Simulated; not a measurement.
# Brillouin-zone sampling error in the (0/−1) level of carbon on a nitrogen site in wurtzite AlN

## Problem

Carbon is a common impurity in AlN, a wide-gap semiconductor for ultraviolet emitters. On a nitrogen site it acts as an acceptor, and the position of its (0/−1) level decides how readily it takes up electrons from donors. A calculation in a periodic supercell repeats the defect, and the overlap of the copies broadens the level into a band. A run with a single k-point then returns one point of that band.

The supercell has 128 sites, and the starting structure of AlN came from the Materials Project. The level is a difference of total energies, measured from the valence edge. It has been computed at the zone centre and at $(\tfrac14,\tfrac14,\tfrac14)$, in units of the supercell's reciprocal vectors.

| quantity | symbol | value | unit | origin |
| --- | --- | --- | --- | --- |
| level above the valence edge, zone centre alone | $\varepsilon_\Gamma$ | 0.9283 | eV | computed [1] |
| level above the valence edge, one point (¼, ¼, ¼) in units of the supercell's reciprocal vectors | $\varepsilon_Q$ | 0.9034 | eV | computed [1] |
| band gap | $E_g$ | 4.098 | eV | computed [1] |
| mass that sets the decay of the defect state | $m^*$ | 1 | m₀ | assumed: free-electron mass |
| number of nearest images | $N_1$ | 4 | – | from the table |
| sum of the phases over them | $C_1$ | 0 | – | from the table |

[1] Computed: unnamed code, plane-wave PAW DFT, PBEsol; total energies of defect supercells, corrected by the Ewald point-charge term and potential alignment at far atoms.

Constants: $\hbar^2/2m_0$ = 3.81 eV Å².

The two charge states are described below. Their moments were imposed, and the distances are counted from the defect's centre. Every run uses these same two relaxed structures, so only the sampling changes.

The charge states (cell of 128 atoms), each on the structure used for its energy: total moment, finite-size correction, largest shift of an atom from the unrelaxed defect cell, the five atoms nearest to the defect's centre (computed: unnamed code, plane-wave PAW DFT, PBEsol; total energies of defect supercells, corrected by the Ewald point-charge term and potential alignment at far atoms):

| charge | moment (μB) | correction (eV) | largest shift (Å) | nearest atoms (Å) |
| --- | --- | --- | --- | --- |
| 0 | 1.00 | 0 | 0.0820 | C 0.08, Al 1.94, Al 1.95, Al 1.95, Al 1.96 |
| −1 | 0 | 0.214 | 0.0712 | C 0.03, Al 1.88, Al 1.90, Al 1.90, Al 1.90 |

1. Derive a relation that gives the level for a converged mesh from the two runs.
2. Evaluate it with the nearest images alone.
3. Include further images, with weights from the decay of a bound state, and find the contribution of one nearest image.
4. Compare with a dense mesh and find the source of the remaining error.

## Solution

### Images as Fourier components

The result of a one-point run, $\varepsilon(\mathbf k)$, is periodic in the supercell's zone. It is real, and without spin–orbit coupling it is the same at $\mathbf k$ and $-\mathbf k$. Its Fourier series therefore contains only cosines:

$$\varepsilon(\mathbf k)=\varepsilon_\infty+\sum_{\mathbf R\neq0}t(\mathbf R)\cos(\mathbf k\cdot\mathbf R),\qquad \mathbf R=n_1\mathbf a_1+n_2\mathbf a_2+n_3\mathbf a_3 .$$

With $\mathbf k=\sum_i x_i\mathbf b_i$, the phase is $\mathbf k\cdot\mathbf R=2\pi\sum_i x_in_i$. The zone average of each term is a product of integrals

$$\int_0^1e^{2\pi i x n}\,dx=\frac{e^{2\pi i n}-1}{2\pi i n}=0\qquad(n\neq0),$$

so only $\varepsilon_\infty$ survives. A converged mesh returns this average provided that the energies add over k-points. This is the first approximation, because the self-consistent potential also responds to the sampling.

The coefficient $t(\mathbf R)$ is not the hopping integral of one orbital. It collects the dispersion of all filled states that differ between the charge states, together with the sampling errors of the valence edge and of the potential alignment.

At the zone centre every cosine is one. At $(\tfrac14,\tfrac14,\tfrac14)$ it is $\cos[\pi(n_1+n_2+n_3)/2]$, which is one, zero or minus one. Writing $t(\mathbf R)=t_1w(\mathbf R)$, with $w=1$ for the nearest images, gives

$$\varepsilon_\Gamma-\varepsilon_\infty=t_1\sum w,\qquad \varepsilon_Q-\varepsilon_\infty=t_1\sum w\cos .$$

Division removes $t_1$:

$$\varepsilon_Q-\varepsilon_\infty=\rho\,(\varepsilon_\Gamma-\varepsilon_\infty),\qquad \rho=\frac{\sum w\cos}{\sum w},\qquad \varepsilon_\infty=\frac{\varepsilon_Q-\rho\,\varepsilon_\Gamma}{1-\rho}.$$

### The nearest shell

The cell fixes the lengths and phases.

Shells of supercell translations R = n₁a₁ + n₂a₂ + n₃a₃: length, number, and the sum of cos[π(n₁ + n₂ + n₃)/2] over the shell (from the cell):

| ∣R∣ (Å) | N | Σ cos |
| --- | --- | --- |
| 11.75 | 4 | 0 |
| 12.45 | 6 | −2 |
| 14.69 | 4 | 0 |
| 19.26 | 8 | 0 |
| 19.93 | 2 | −2 |

All four nearest translations have odd $n_1+n_2+n_3$, so each of their cosines vanishes:

$$\rho_1=\frac{0}{4}=0,\qquad \varepsilon_\infty^{(1)}=\frac{0.9034-0\times0.9283}{1-0}=0.9034\ \text{eV}.$$

If only these images mattered, the second run would already be the answer. The next six, however, are only 0.70 Å farther away.

### Weights from the decay of the state

Outside the defect, a spherical bound state $F(r)=u(r)/r$ at the distance $\Delta$ from the nearer band edge obeys

$$\frac{\hbar^2}{2m^*}\frac{d^2u}{dr^2}=\Delta\,u,\qquad u\propto e^{-\kappa r},\qquad \kappa=\frac{\sqrt{2m^*\Delta}}{\hbar}.$$

The coupling to an image samples this tail at the image's short-ranged potential, and so falls as $e^{-\kappa|\mathbf R|}/|\mathbf R|$. Dropping the slowly varying denominator and assuming the same sign in all directions gives

$$w(\mathbf R)=e^{-\kappa(|\mathbf R|-|\mathbf R_1|)} .$$

Applying this law to the whole of $t(\mathbf R)$ is a further assumption.

The valence edge is the nearer one, so $\Delta=\varepsilon_Q=0.9034$ eV. With the free-electron mass,

$$\kappa=\sqrt{\frac{(m^*/m_0)\,\Delta}{\hbar^2/2m_0}}=\sqrt{\frac{1\times0.9034\ \text{eV}}{3.81\ \text{eV Å}^2}}=0.487\ \text{Å}^{-1}.$$

The sums run over the five listed shells, with lengths in Å:

$$\sum w=4+6e^{-0.487\times0.70}+4e^{-0.487\times2.94}+8e^{-0.487\times7.51}+2e^{-0.487\times8.18}=9.466,$$

$$\sum w\cos=-2e^{-0.487\times0.70}-2e^{-0.487\times8.18}=-1.459 .$$

Hence

$$\rho=\frac{-1.459}{9.466}=-0.154,$$

$$\varepsilon_\infty=\frac{0.9034+0.154\times0.9283}{1+0.154}=0.9067\ \text{eV}.$$

The zone-centre error and the coefficient of one nearest image follow:

$$\varepsilon_\Gamma-\varepsilon_\infty=0.9283-0.9067=0.0216\ \text{eV},$$

$$t_1=\frac{1000\times0.0216}{9.466}=2.28\ \text{meV}.$$

The positive sign means that the images raise the level at the zone centre.

### Comparison with a dense mesh

The reference is a separate calculation at the same level of theory, on a 4×4×4 mesh.

| quantity | this estimate | held against | unit | estimate less reference |
| --- | --- | --- | --- | --- |
| level against the run on a 4×4×4 mesh: all listed shells | 0.9067 | 0.9002 (a) | eV | +0.0065 |
| the same, nearest shell alone | 0.9034 | 0.9002 (a) | eV | +0.0032 |
| the single point (¼, ¼, ¼) as it stands | 0.9034 | 0.9002 (a) | eV | +0.0032 |

(a) Full calculation, as in [1].

Both estimates are too high, and weighting the further shells doubles the miss. The other runs of the series show why.

Parts of the level that also change with the sampling, and the other meshes of the series (on an n×n×n mesh only translations with all n_i multiples of n remain): valence edge on the cell's scale, correction of the lower charge less that of the upper one, level (computed: unnamed code, plane-wave PAW DFT, PBEsol; total energies of defect supercells, corrected by the Ewald point-charge term and potential alignment at far atoms):

| k-points | E_v (eV) | correction (eV) | level (eV) |
| --- | --- | --- | --- |
| zone centre | 7.0468 | 0.215 | 0.9283 |
| (¼, ¼, ¼) | 7.0294 | 0.214 | 0.9034 |
| 2×2×2 through the zone centre | 7.0334 | 0.215 | 0.9003 |
| 2×2×2 shifted by half a step | 7.0334 | 0.215 | 0.9003 |
| 3×3×3 through the zone centre | 7.0334 | 0.214 | 0.9003 |

On an $n\times n\times n$ mesh only translations with all $n_i$ divisible by $n$ remain. For $n=2$ these are at least twice as long as the shortest one, and the level is already steady to 0.0001 eV. The reference is therefore converged in sampling, though not in the size of the cell.

The valence edge explains the miss of the single point $(\tfrac14,\tfrac14,\tfrac14)$. There the edge lies 0.0040 eV below its value on the meshes, which raises the level by the same amount and slightly more than covers the excess of 0.0032 eV.

Adding the edge back to the level isolates the total-energy difference, including its correction. Measured from its value on the 3×3×3 mesh, this difference is about 0.04 eV too high at the zone centre and about 0.001 eV too low at $(\tfrac14,\tfrac14,\tfrac14)$. The signs are opposite, as a negative $\rho$ requires, but the ratio is only a few hundredths instead of 0.154. The isotropic weights thus overstate the net effect of the farther shells. In the two-run estimate this is the larger part of the miss, and the valence edges of the two runs account for the rest. A plausible cause, conjectured here, is the directional, p-like character of the carbon acceptor state, which makes the coupling depend on direction.

### What limits the accuracy

Differentiating the two-run formula gives

$$d\varepsilon_\infty=\frac{d\varepsilon_Q-\rho\,d\varepsilon_\Gamma}{1-\rho}-\frac{\varepsilon_\Gamma-\varepsilon_Q}{(1-\rho)^2}\,d\rho .$$

The limiting input is $\varepsilon_Q$: nearly nine tenths of any error in it, including that of its valence edge, passes into the result. An error of 0.1 in $\rho$ moves the level by about 2 meV in the opposite direction.

The assumed mass matters little. Although $\kappa\propto\sqrt{m^*}$, a fourfold mass changes $\rho$ by only one or two hundredths and the level by less than 1 meV, because the first two shells are almost equally distant. A better mass would not repair the isotropic weights.

For a converged mesh, the two runs with all listed shells give 0.9067 eV, while the point $(\tfrac14,\tfrac14,\tfrac14)$ alone is closer to the reference. The contribution of one nearest image is less certain than 2.28 meV suggests: with the nearest shell alone, the difference between the two runs would be shared by four images, about 6 meV each. "A few meV" is what the model supports.

These values describe the PBEsol level. Semilocal functionals understate the gap and spread defect states too widely, so agreement in sampling does not establish the level's position in the real crystal.

Measured cost of this study's runs, whether or not they are used above, on shared hosts:

| run | level | formula | atoms | charge | k-mesh | cutoff | hardware | runs | wall time |
| --- | --- | --- | --- | --- | --- | --- | --- | --- | --- |
| cell relaxation | PBEsol | AlN | 4 | 0 | 10×10×6 | 420 eV | 1 × NVIDIA GB200 (shared by up to 2 runs) with 32 threads of Arm Neoverse V2 | 1 | 1.8 s |
| DFPT phonons | PBEsol | AlN | 4 | 0 | 9×9×5 | 420 eV | 1 × NVIDIA GB200 (shared by up to 2 runs) with 32 threads of Arm Neoverse V2 | 1 | 7.5 s |
| relaxation of atoms | PBEsol | AlN | 128 | 0 | 1×1×1 | 420 eV | 1 × NVIDIA GB200 (shared by up to 2 runs) with 32 threads of Arm Neoverse V2 | 2 | 2 to 4.7 s each |
| SCF | PBEsol | AlN | 4 | 0 | 10×10×6 | 420 eV | 1 × NVIDIA GB200 (shared by up to 2 runs) with 32 threads of Arm Neoverse V2 | 1 | 0.87 s |
| SCF | PBEsol | AlN | 128 | 0 | 1×1×1 | 420 eV | 1 × NVIDIA GB200 (shared by up to 2 runs) with 32 threads of Arm Neoverse V2 | 1 | 1.2 s |
| relaxation of atoms | PBEsol | Al64CN63 | 128 | -1 | 1×1×1 | 420 eV | 1 × NVIDIA GB200 (shared by up to 2 runs) with 32 threads of Arm Neoverse V2 | 1 | 4.8 s |
| relaxation of atoms | PBEsol, spin-polarised | Al64CN63 | 128 | 0 | 1×1×1 | 420 eV | 1 × NVIDIA GB200 (shared by up to 2 runs) with 32 threads of Arm Neoverse V2 | 1 | 10 s |
| relaxation of atoms | PBEsol | AlN | 16 | 0 | 2×2×2 | 420 eV | 1 × NVIDIA GB200 (shared by up to 2 runs) with 32 threads of Arm Neoverse V2 | 1 | 0.99 s |
| SCF, from a saved state | PBEsol | Al64CN63 | 128 | -1 | 1×1×1 to 4×4×4 | 420 eV | 1 × NVIDIA GB200 (shared by up to 2 runs) with 32 threads of Arm Neoverse V2 | 6 | 1.6 to 9.4 s each |
| SCF, from a saved state | PBEsol, spin-polarised | Al64CN63 | 128 | 0 | 1×1×1 to 4×4×4 | 420 eV | 1 × NVIDIA GB200 (shared by up to 2 runs) with 32 threads of Arm Neoverse V2 | 6 | 2.2 to 19 s each |
| SCF and bands | PBEsol | AlN | 16 | 0 | 2×2×2 to 8×8×8 | 420 eV | 1 × NVIDIA GB200 (shared by up to 2 runs) with 32 threads of Arm Neoverse V2 | 6 | 1.8 to 3.1 s each |
| place-levels (post-processing) | PBEsol | Al64CN63 | 128 | 0 | – | – | 32 threads of Arm Neoverse V2 | 6 | 0.16 to 0.21 s each |
| relaxation of atoms | PBEsol | N | 2 | 0 | 1×1×1 | 420 eV | 2 threads of Arm Neoverse V2 | 1 | 9.5 s |
| cell relaxation | PBEsol | C | 2 | 0 | 13×13×13 | 420 eV | 2 threads of Arm Neoverse V2 | 1 | 1.8 s |

Each time is that of one step. Some steps read the files of earlier runs, which need not all be listed here.

[Starting structures of one or more of these runs were taken from the Crystallography Open Database.]
